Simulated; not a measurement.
# PbS (Galena, Fm-3m) under uniaxial strain along [110], part 2 of 3

Wanted: the shifts of the zone-centre modes of PbS (Galena, Fm-3m) with strain.

DFT PBE, scalar-relativistic, plane waves, PAW; PAW set soft_1.

So far. Step 3 (Tight relaxation): The forces vanish by symmetry and the pressure is -0.001 GPa, within the tolerances set. The cell now holds 27.12 Å³/atom.

The database entry behind the starting cell differs from later determinations by our own check (about 0.1 % short), so it need not match the best structure at ambient conditions.

## Step 4: Modes at rest

The modes at rest are the reference of the series, and the response to a field gives the dielectric tensor and the Born charges.

The input, input.yaml:

```yaml
crystal:
  lattice:
    - [0.0, 3.0045684586, 3.0045684586]
    - [3.0045684586, 0.0, 3.0045684586]
    - [3.0045684586, 3.0045684586, 0.0]
  atoms:
    - { symbol: S, position: [0.5, 0.5, 0.5] }
    - { symbol: Pb, position: [0.0, 0.0, 0.0] }
kpoints:
  mp_grid: { grid: [16, 16, 16] }
hamiltonian:
  xc: pbe
  pseudopotentials: { kind: paw, paw: { folder: soft_1 } }
scf:
  occupations: { method: fixed }
output:
  eigenvalues: true
phonons:
  method: dfpt
  dielectric: true
  rigid_motions: translations
```

Command:

```console
dft run input.yaml --threads 4 --pin off --max-ram 10240MiB --backend cpu --events-out ev --progress --plain --runs-dir out
```

Numbers of over 12 decimals in the logs are rounded to 6 here.

Output:

```text
[...]
Crystal: 2 atoms, lattice volume = 54.247 Å³
Basis set: ecut = 420 eV, 1067 PW (Γ), exchange–correlation on 60×60×60 points (8 copies of the dense FFT grid, shifted against one another)
Bands: 14, of which v1, the nominal top of the filled ones, is band 10 counted from 1 (9 counted from 0)
Symmetry: 48 space group operations
k-points: 349 of 4096 (irreducible under 8 space group operations, time reversal used)
[...]
SCF iter   1: F=—  HF=-12812.300341 eV  |F-HF|=—  |Δ(HF+E_count)|=         —  Δρ=3.14e-2  dr2=1.22e0  ethr=3.10e-3  ⟨swp⟩=4.9  Hψ=24404  notcnv=0  defer=632
[...]
SCF iter   9: F=-12811.990435 eV  HF=-12811.990435 eV  |F-HF|=1.82e-12  |Δ(HF+E_count)|=  2.22e-10  Δρ=1.23e-7  dr2=7.22e-12  ethr=1.00e-12  ⟨swp⟩=7.8  Hψ=36217  notcnv=0
SCF 1 converged in 9 iterations: F = -12811.990435 eV  dr2 = 7.22e-12
[...]
DFPT response loops at Γ: preconditioner auto → none (the input reference at scf.mixing.eps_inf says where Resta's filter doesn't serve); β = 0.50; Broyden in place of MSR1
── the response to a field inside a basis, on 16×16×16 k-points: an SCF that follows is theirs, and a resumed run solves both again ──
Bands: 11, of which v1, the nominal top of the filled ones, is band 10 counted from 1 (9 counted from 0)
k-points: 408 of 4096 (irreducible under 12 space group operations)
[...]
Eigensolver: Dense (408 Hₖ)
SCF iter   1: F=—  HF=-12811.988580 eV  |F-HF|=—  |Δ(HF+E_count)|=         —  Δρ=1.15e-4  dr2=1.34e-6  ethr=1.00e-1
[...]
SCF iter   3: F=-12811.988582 eV  HF=-12811.988582 eV  |F-HF|=9.54e-9  |Δ(HF+E_count)|=   5.38e-7  Δρ=1.06e-5  dr2=2.03e-8  ethr=1.36e-9
SCF 1 converged in 3 iterations: F = -12811.988582 eV  dr2 = 2.03e-8
[...]
SCF converged after 9 iterations
Free energy (F): -12811.990435 eV
[...]
Internal energy: -12811.990435 eV  (E = F + TS)
E sigma→0 (E₀):  -12811.990435 eV
Fermi energy:    7.919858 eV
[...]
--- Band table (eV; the first three rows and the last of 349) ---
  k-point 0: bands = [... 6 lower, 1.8528, 5.9774, 5.9774, 5.9774, 13.0598, 13.0598, 13.0598, 14.7607]
  k-point 1: bands = [... 6 lower, 1.7473, 5.9871, 5.9871, 6.0562, 12.6795, 12.8412, 12.8412, 14.7524]
  k-point 2: bands = [... 6 lower, 1.4597, 6.0160, 6.0160, 6.2651, 11.9071, 12.3403, 12.3403, 14.6952]
  k-point 348: bands = [... 6 lower, 0.1502, 3.8291, 3.8291, 7.0137, 10.1719, 12.6091, 12.6091, 16.0502]
--- Phonons (Γ-DFPT): 2 representative perturbations + reference, on 349 of 4096 k-points (Σ response iterations 6) ---
  k mesh reduced under 8 symmetry operations, with k and −k counted as one. Each operation leaves every solved perturbation unchanged. A smaller set is not considered because the run solves the response to a homogeneous field
  ASR residual: 6.183e-5 → 0.000e0 eV/Å²; symmetrization residual: 6.137e-6 eV/Å²
  ASR residual per site (eV/Å²): 3.76e-6 6.18e-5
  Γ frequencies (cm⁻¹): 0.00 0.00 0.00 43.09 43.09 43.09
  ε∞ (high-frequency dielectric tensor):
       15.762479    -0.000000     0.000000
       -0.000000    15.762479    -0.000000
        0.000000    -0.000000    15.762479
  ε⁰ (static dielectric tensor: ions relaxed, cell fixed):
      356.129994     0.000000    -0.000000
        0.000000   356.129994    -0.000000
       -0.000000    -0.000000   356.129994
  ε⁰ − ε∞ (ionic part):
      340.367515     0.000000    -0.000000
        0.000000   340.367515     0.000000
       -0.000000     0.000000   340.367515
  softest optical mode at Γ: 43.09 cm⁻¹; the repairs (sum rule, projections) moved no ω² at Γ by more than (0.63 cm⁻¹)²
  Born effective charges Z* (e; rows j = field, columns β = displacement):
    site 0:
        -4.39841   -0.00000   -0.00000
         0.00000   -4.39841    0.00000
         0.00000   -0.00000   -4.39841
    site 1:
         4.39841    0.00000    0.00000
        -0.00000    4.39841   -0.00000
        -0.00000    0.00000    4.39841
  Z* charge neutrality: 4.473e-3 e pre-enforcement
  solved inside a basis spanned on kpoints, on 16×16×16 k-points, its susceptibility summed on 20×20×20: ε∞ is read to err by 6.8e-2, Z* by 2.7e-2 e (field_mesh: kpoints solves on kpoints); Z* is corrected for what the basis lacks
  optical modes at Γ without the LO–TO term, one row a degenerate level:
      ω (cm⁻¹)  modes    IR ((D/Å)²/amu)
         43.09      3            48.2272
  optical modes at Γ + LO–TO along q̂ = [1.0000, 0.0000, 0.0000]:
      ω (cm⁻¹)  modes    IR ((D/Å)²/amu)
         43.09      2            32.1515
        204.83      1            16.0757
  optical modes at Γ + LO–TO along q̂ = [0.0000, 1.0000, 0.0000]:
      ω (cm⁻¹)  modes    IR ((D/Å)²/amu)
         43.09      2            32.1515
        204.83      1            16.0757
  optical modes at Γ + LO–TO along q̂ = [0.0000, 0.0000, 1.0000]:
      ω (cm⁻¹)  modes    IR ((D/Å)²/amu)
         43.09      2            32.1515
        204.83      1            16.0757
```

The job ended after 2.5 min (4 threads of Intel Xeon at 2.50GHz (Skylake/Cascade Lake), shared host; peak memory 1.5 GiB).

The column dr2 measures how far the density is from self-consistency, as an energy; F and HF (Harris–Foulkes) agree once it is small.

Numbers from this step:

* sum-rule residual before enforcement: 6.18e-5 eV/Å²
* miss of the charge sum rule: 0.004473 e
* estimated error of the dielectric tensor: 0.06815
* estimated error of the Born charges: 0.02724 e
* point group: m-3m
* highest optical mode at the zone centre (no LO-TO term): 43.09 cm⁻¹
* lowest optical zone-centre mode: 43.09 cm⁻¹
* mean high-frequency dielectric constant: 15.76
* largest Born charge (third of the trace): -4.398 e
* mean static dielectric constant: 356.1
* top of the zone-centre spectrum with the field: 204.8 cm⁻¹

Without the LO-TO term. Patterns of degenerate modes are one choice out of their space. The modes at Γ (shares of kinetic energy by element, %):

```csv
mode,frequency (cm⁻¹),symmetry,S %,Pb %
1,0.0,acoustic,13,87
2,0.0,acoustic,13,87
3,0.0,acoustic,13,87
4,43.1,T1u,87,13
5,43.1,T1u,87,13
6,43.1,T1u,87,13
```

Displacements in mode 4 (43.1 cm⁻¹), the largest set to 1:
```
S1   0.00  1.00  0.00
Pb2  0.00 -0.15  0.00
```

Optical modes at the zone centre, without and with the macroscopic field of the longitudinal modes; each column is sorted by frequency, so a row need not hold one and the same mode. Modes with and without the field, by row:

```csv
rank among optical modes,no field (cm⁻¹),"q along (1, 0, 0) (cm⁻¹)"
1,43.1,43.1
2,43.1,43.1
3,43.1,204.8
```

Born charge (rows field, columns displacement) (e), principal values of the symmetric part by kind of site:

```csv
atom,atoms with these values,low,middle,high,mean
S1,1,-4.40,-4.40,-4.40,-4.40
Pb2,1,4.40,4.40,4.40,4.40
```

In full for S1:

```
-4.40  0.00  0.00
 0.00 -4.40  0.00
 0.00  0.00 -4.40
```

High-frequency dielectric tensor:

```
15.76  0.00  0.00
 0.00 15.76  0.00
 0.00  0.00 15.76
```

Static dielectric tensor (ions relaxed, fixed cell):

```
356.1   0.0   0.0
  0.0 356.1   0.0
  0.0   0.0 356.1
```

Transverse modes. Infrared lines, with heights relative to the strongest:

```csv
position (cm⁻¹),label,relative intensity
43,T1u,100
```

Before it was imposed, the acoustic sum rule was missed by 6.2e-5 eV/Å² and the charge sum rule by 0.0045 e. Small misses are needed for a sound result but don't prove that mesh and cutoff are converged. The lowest optical mode is real, 43.1 cm⁻¹.

## Step 5: Relaxation of a member: uniaxial strain of +4 % along [110]

The cell takes a uniaxial strain of +4 % along [110]. The strained length and the angles are held, while the rest of the cell and the atoms relax.

The input, input.yaml:

```yaml
crystal:
  lattice:
    - [0.0837930316, 3.0409581654, 2.997882863]
    - [3.0409581654, 0.0837930316, 2.997882863]
    - [3.124751197, 3.124751197, 1.0e-10]
  atoms:
    - { symbol: S, position: [0.5, 0.5, 0.5] }
    - { symbol: Pb, position: [0.0, 0.0, 0.0] }
  conventional_axes: [[0, 0, 1], [1, -1, 0], [1, 1, -1]]
kpoints:
  mp_grid: { grid: [16, 16, 16] }
hamiltonian:
  xc: pbe
  pseudopotentials: { kind: paw, paw: { folder: soft_1 } }
scf:
  occupations: { method: gaussian, width: 0.02 }
output:
  forces: true
  stress: true
  eigenvalues: true
relax:
  adjacent_minimum: "off"
  f_tol: 0.001
  max_steps: 60
  cell: { stress_tol: 0.01, fix: [a, angles] }
```

Output:

```text
[...]
Crystal: 2 atoms, lattice volume = 55.403 Å³
Basis set: ecut = 420 eV, 1071 PW (Γ), exchange–correlation on 60×60×60 points (8 copies of the dense FFT grid, shifted against one another)
Bands: 14, of which v1, the nominal top of the filled ones, is band 10 counted from 1 (9 counted from 0)
Symmetry: 8 space group operations
[...]
k-points: 621 of 4096
[...]
k-point 620: bands = [... 6 lower, 0.5389, 2.9746, 4.3663, 4.9032, 11.8259, 13.1526, 13.2015, 13.2087]
--- Relaxed structure (4 steps of the walk, 4 accepted, 1 SCFs on fresh bases) ---
[...]
cell:  # Å, volume = 55.0747 Å³
    - [0.091225, 3.033526, 2.995156]
    - [3.033526, 0.091225, 2.995156]
    - [3.124751197, 3.124751197, 4.9999941157905496e-11]
  atoms:
    - { symbol: S, position: [0.500000, 0.500000, 0.500000] }
    - { symbol: Pb, position: [0, 0, 0] }
[key lines of the parts left out:]
SCF converged after 9 iterations
Free energy (F): -12811.974202 eV
Fermi energy:    7.907359 eV
P = ⅓ Tr σ = -0.8038 GPa (-8.038 kbar)
```

Wall time 64 s (4 threads); peak memory 0.77 GiB; 4 min of CPU time.

The steps of the relaxation:

```csv
step,energy less that of the first step (eV),largest force component (eV/Å),pressure (GPa),volume (Å³)
1,0.0000,0.0000,-1.08,55.40
2,-0.0004,0.0000,-0.73,54.99
3,-0.0004,0.0000,-0.80,55.07
4,-0.0004,0.0000,-0.80,55.07
5*,-0.0004,0.0000,-0.80,55.07
```

Relaxation steps marked * repeat the geometry before them on a plane-wave basis chosen anew for their cell, so energy and pressure can jump there.

The run keeps the 8 symmetry operations that it works with, so distortions that break them were not tested.

```csv
"conventional cell, symmetrised",before,after,change
a (Å),4.182,4.161,-0.5 %
b (Å),4.419,4.419,+0.0 %
c (Å),5.996,5.990,-0.1 %
volume (Å³/atom),27.70,27.54,-0.6 %
```

The relaxed structure:

```xyz
2
Lattice="0.0912 3.0335 2.9952 3.0335 0.0912 2.9952 3.1248 3.1248 0.0000" Properties=species:S:1:pos:R:3 pbc="T T T"
S     3.1248    3.1248    2.9952
Pb    0.0000    0.0000    0.0000
```

This step gave:

```yaml
pressure: -0.8038 GPa
gap_on_the_k_mesh: 0.2725 eV
volume_per_atom: 27.54 Å³
```

The forces vanish by symmetry.

The cell shrank by 0.6 % in volume.

## Step 6: Modes of this member: uniaxial strain of +4 % along [110]

The zone-centre modes follow for uniaxial strain of +4 % along [110].

input.yaml, the sections that differ from step 5:

```yaml
crystal:
  lattice:
    - [0.0912250994, 3.0335260976, 2.9951560112]
    - [3.0335260976, 0.0912250994, 2.9951560112]
    - [3.124751197, 3.124751197, 0.0]
  atoms:
    - { symbol: S, position: [0.5, 0.5, 0.5] }
    - { symbol: Pb, position: [0.0, 0.0, 0.0] }
scf:
  occupations: { method: fixed }
output:
  eigenvalues: true
phonons:
  method: dfpt
# kpoints, hamiltonian: as in step 5
# relax: removed
```

Output:

```text
zone centre: on kpoints.mp_grid the ground state, and the responses unless they are solved on pairs of k-points, stand on 1098 of the mesh's 4096 k-points, reduced under 4 symmetry operations, with k and −k counted as one. Each operation leaves every solved displacement unchanged or reverses it
[...]
Crystal: 2 atoms, lattice volume = 55.075 Å³
Basis set: ecut = 420 eV, 1071 PW (Γ), exchange–correlation on 60×60×60 points (8 copies of the dense FFT grid, shifted against one another)
Bands: 14, of which v1, the nominal top of the filled ones, is band 10 counted from 1 (9 counted from 0)
Symmetry: 8 space group operations
k-points: 1098 of 4096 (irreducible under 4 space group operations)
[...]
SCF iter   1: F=—  HF=-12812.297305 eV  |F-HF|=—  |Δ(HF+E_count)|=         —  Δρ=3.16e-2  dr2=1.27e0  ethr=3.10e-3  ⟨swp⟩=4.9  Hψ=76387  notcnv=0  defer=2073
[...]
SCF iter   9: F=-12811.974202 eV  HF=-12811.974202 eV  |F-HF|=9.09e-12  |Δ(HF+E_count)|=  4.11e-10  Δρ=1.57e-7  dr2=1.27e-11  ethr=1.00e-12  ⟨swp⟩=7.9  Hψ=116418  notcnv=0
SCF 1 converged in 9 iterations: F = -12811.974202 eV  dr2 = 1.27e-11
[...]
SCF converged after 9 iterations
Free energy (F): -12811.974202 eV
[...]
Internal energy: -12811.974202 eV  (E = F + TS)
E sigma→0 (E₀):  -12811.974202 eV
Fermi energy:    7.771088 eV
[...]
--- Band table (eV; the first three rows and the last of 1098) ---
  k-point 0: bands = [... 6 lower, 1.5750, 5.6620, 5.7476, 6.0694, 12.6937, 12.7404, 12.9398, 14.1850]
  k-point 1: bands = [... 6 lower, 1.4688, 5.7115, 5.7947, 6.0756, 12.4156, 12.5131, 12.6789, 14.3202]
  k-point 2: bands = [... 6 lower, 1.1802, 5.7697, 5.9972, 6.0941, 11.6910, 12.0840, 12.1924, 14.4623]
  k-point 1097: bands = [... 6 lower, 0.5389, 2.9746, 4.3663, 4.9032, 11.8259, 13.1526, 13.2015, 13.2087]
[...]
ASR residual: 1.356e-4 → 0.000e0 eV/Å²; symmetrization residual: 6.464e-6 eV/Å²
  ASR residual per site (eV/Å²): 1.59e-5 1.36e-4
  Γ frequencies (cm⁻¹): -59.85 0.00 0.00 0.00 42.58 44.72
  non-analytic LO–TO correction: not included (Born effective charges unavailable; polar crystals: no LO–TO splitting at Γ)
```

It took 2.8 min on 4 threads; peak memory 2.2 GiB.

Numbers from this step:

- sum-rule residual before enforcement: 1.36e-4 eV/Å²
- point group: mmm
- highest optical mode at the zone centre (no LO-TO term): 44.72 cm⁻¹
- lowest optical zone-centre mode: -59.85 cm⁻¹

Without the LO-TO term. Patterns of degenerate modes are one choice out of their space. The modes at Γ (shares of kinetic energy by element, %) (negative means imaginary):

```csv
mode,frequency (cm⁻¹),symmetry,S %,Pb %
1,-59.9,B2u,87,13
2,0.0,acoustic,13,87
3,0.0,acoustic,13,87
4,0.0,acoustic,13,87
5,42.6,B3u,87,13
6,44.7,B1u,87,13
```

Displacements in mode 1 (-59.9 cm⁻¹), the largest set to 1:
```
S1   1.00  1.00  0.00
Pb2 -0.15 -0.15  0.00
```

Displacements in mode 6 (44.7 cm⁻¹), the largest set to 1:
```
S1   0.00  0.00  1.00
Pb2  0.00  0.00 -0.15
```

Without the LO-TO term the lowest optical mode is imaginary, 59.9i cm⁻¹, so the energy falls along it, and the highest lies at 44.7 cm⁻¹.

For the highest optical mode at the zone centre (no LO-TO term), step 4 gave 43.1 cm⁻¹; this run, with strain 4 %, gives 44.7 cm⁻¹ (+4 %).

## Step 7: Relaxation of a member: uniaxial strain of -4 % along [110]

The cell takes a uniaxial strain of -4 % along [110]. The strained length and the angles are held, while the rest of the cell and the atoms relax.

The input, input.yaml:

```yaml
crystal:
  lattice:
    - [-0.085631323, 2.9700170432, 3.0088203331]
    - [2.9700170432, -0.085631323, 3.0088203331]
    - [2.8843857202, 2.8843857202, 0.0]
  atoms:
    - { symbol: S, position: [0.5, 0.5, 0.5] }
    - { symbol: Pb, position: [0.0, 0.0, 0.0] }
  conventional_axes: [[0, 0, 1], [1, -1, 0], [1, 1, -1]]
kpoints:
  mp_grid: { grid: [16, 16, 16] }
hamiltonian:
  xc: pbe
  pseudopotentials: { kind: paw, paw: { folder: soft_1 } }
scf:
  occupations: { method: gaussian, width: 0.02 }
output:
  forces: true
  stress: true
  eigenvalues: true
relax:
  adjacent_minimum: "off"
  f_tol: 0.001
  max_steps: 60
  cell: { stress_tol: 0.01, fix: [a, angles] }
```

Output:

```text
[...]
Crystal: 2 atoms, lattice volume = 53.037 Å³
Basis set: ecut = 420 eV, 1011 PW (Γ), exchange–correlation on 60×60×60 points (8 copies of the dense FFT grid, shifted against one another)
Bands: 14, of which v1, the nominal top of the filled ones, is band 10 counted from 1 (9 counted from 0)
Symmetry: 8 space group operations
[...]
k-points: 621 of 4096
[...]
k-point 620: bands = [... 6 lower, 1.0473, 3.2255, 4.6489, 5.2480, 12.2420, 13.6197, 13.8492, 13.8932]
--- Relaxed structure (4 steps of the walk, 4 accepted, 1 SCFs on fresh bases) ---
[...]
cell:  # Å, volume = 53.3611 Å³
    - [-0.094529, 2.978915, 3.009650]
    - [2.978915, -0.094529, 3.009650]
    - [2.8843857202, 2.8843857202, 0.0]
  atoms:
    - { symbol: S, position: [0.5, 0.5, 0.500000] }
    - { symbol: Pb, position: [0, 0, 0] }
[key lines of the parts left out:]
SCF converged after 9 iterations
Free energy (F): -12811.973041 eV
Fermi energy:    8.375250 eV
P = ⅓ Tr σ = 0.8500 GPa (8.500 kbar)
```

Elapsed: 63 s, on 4 threads; peak memory 0.76 GiB.

(Continued in part 3 of 3.)

[Logs are printed without paths, hosts, clocks, repeated set-up lines and the standing remarks that a program may print on its own settings, such as how far it seeks lower states.]

[Hosts, paths, dates, database ids (printed as entryN), source tags and the programs' standing remarks are cut or masked in the printed files.]
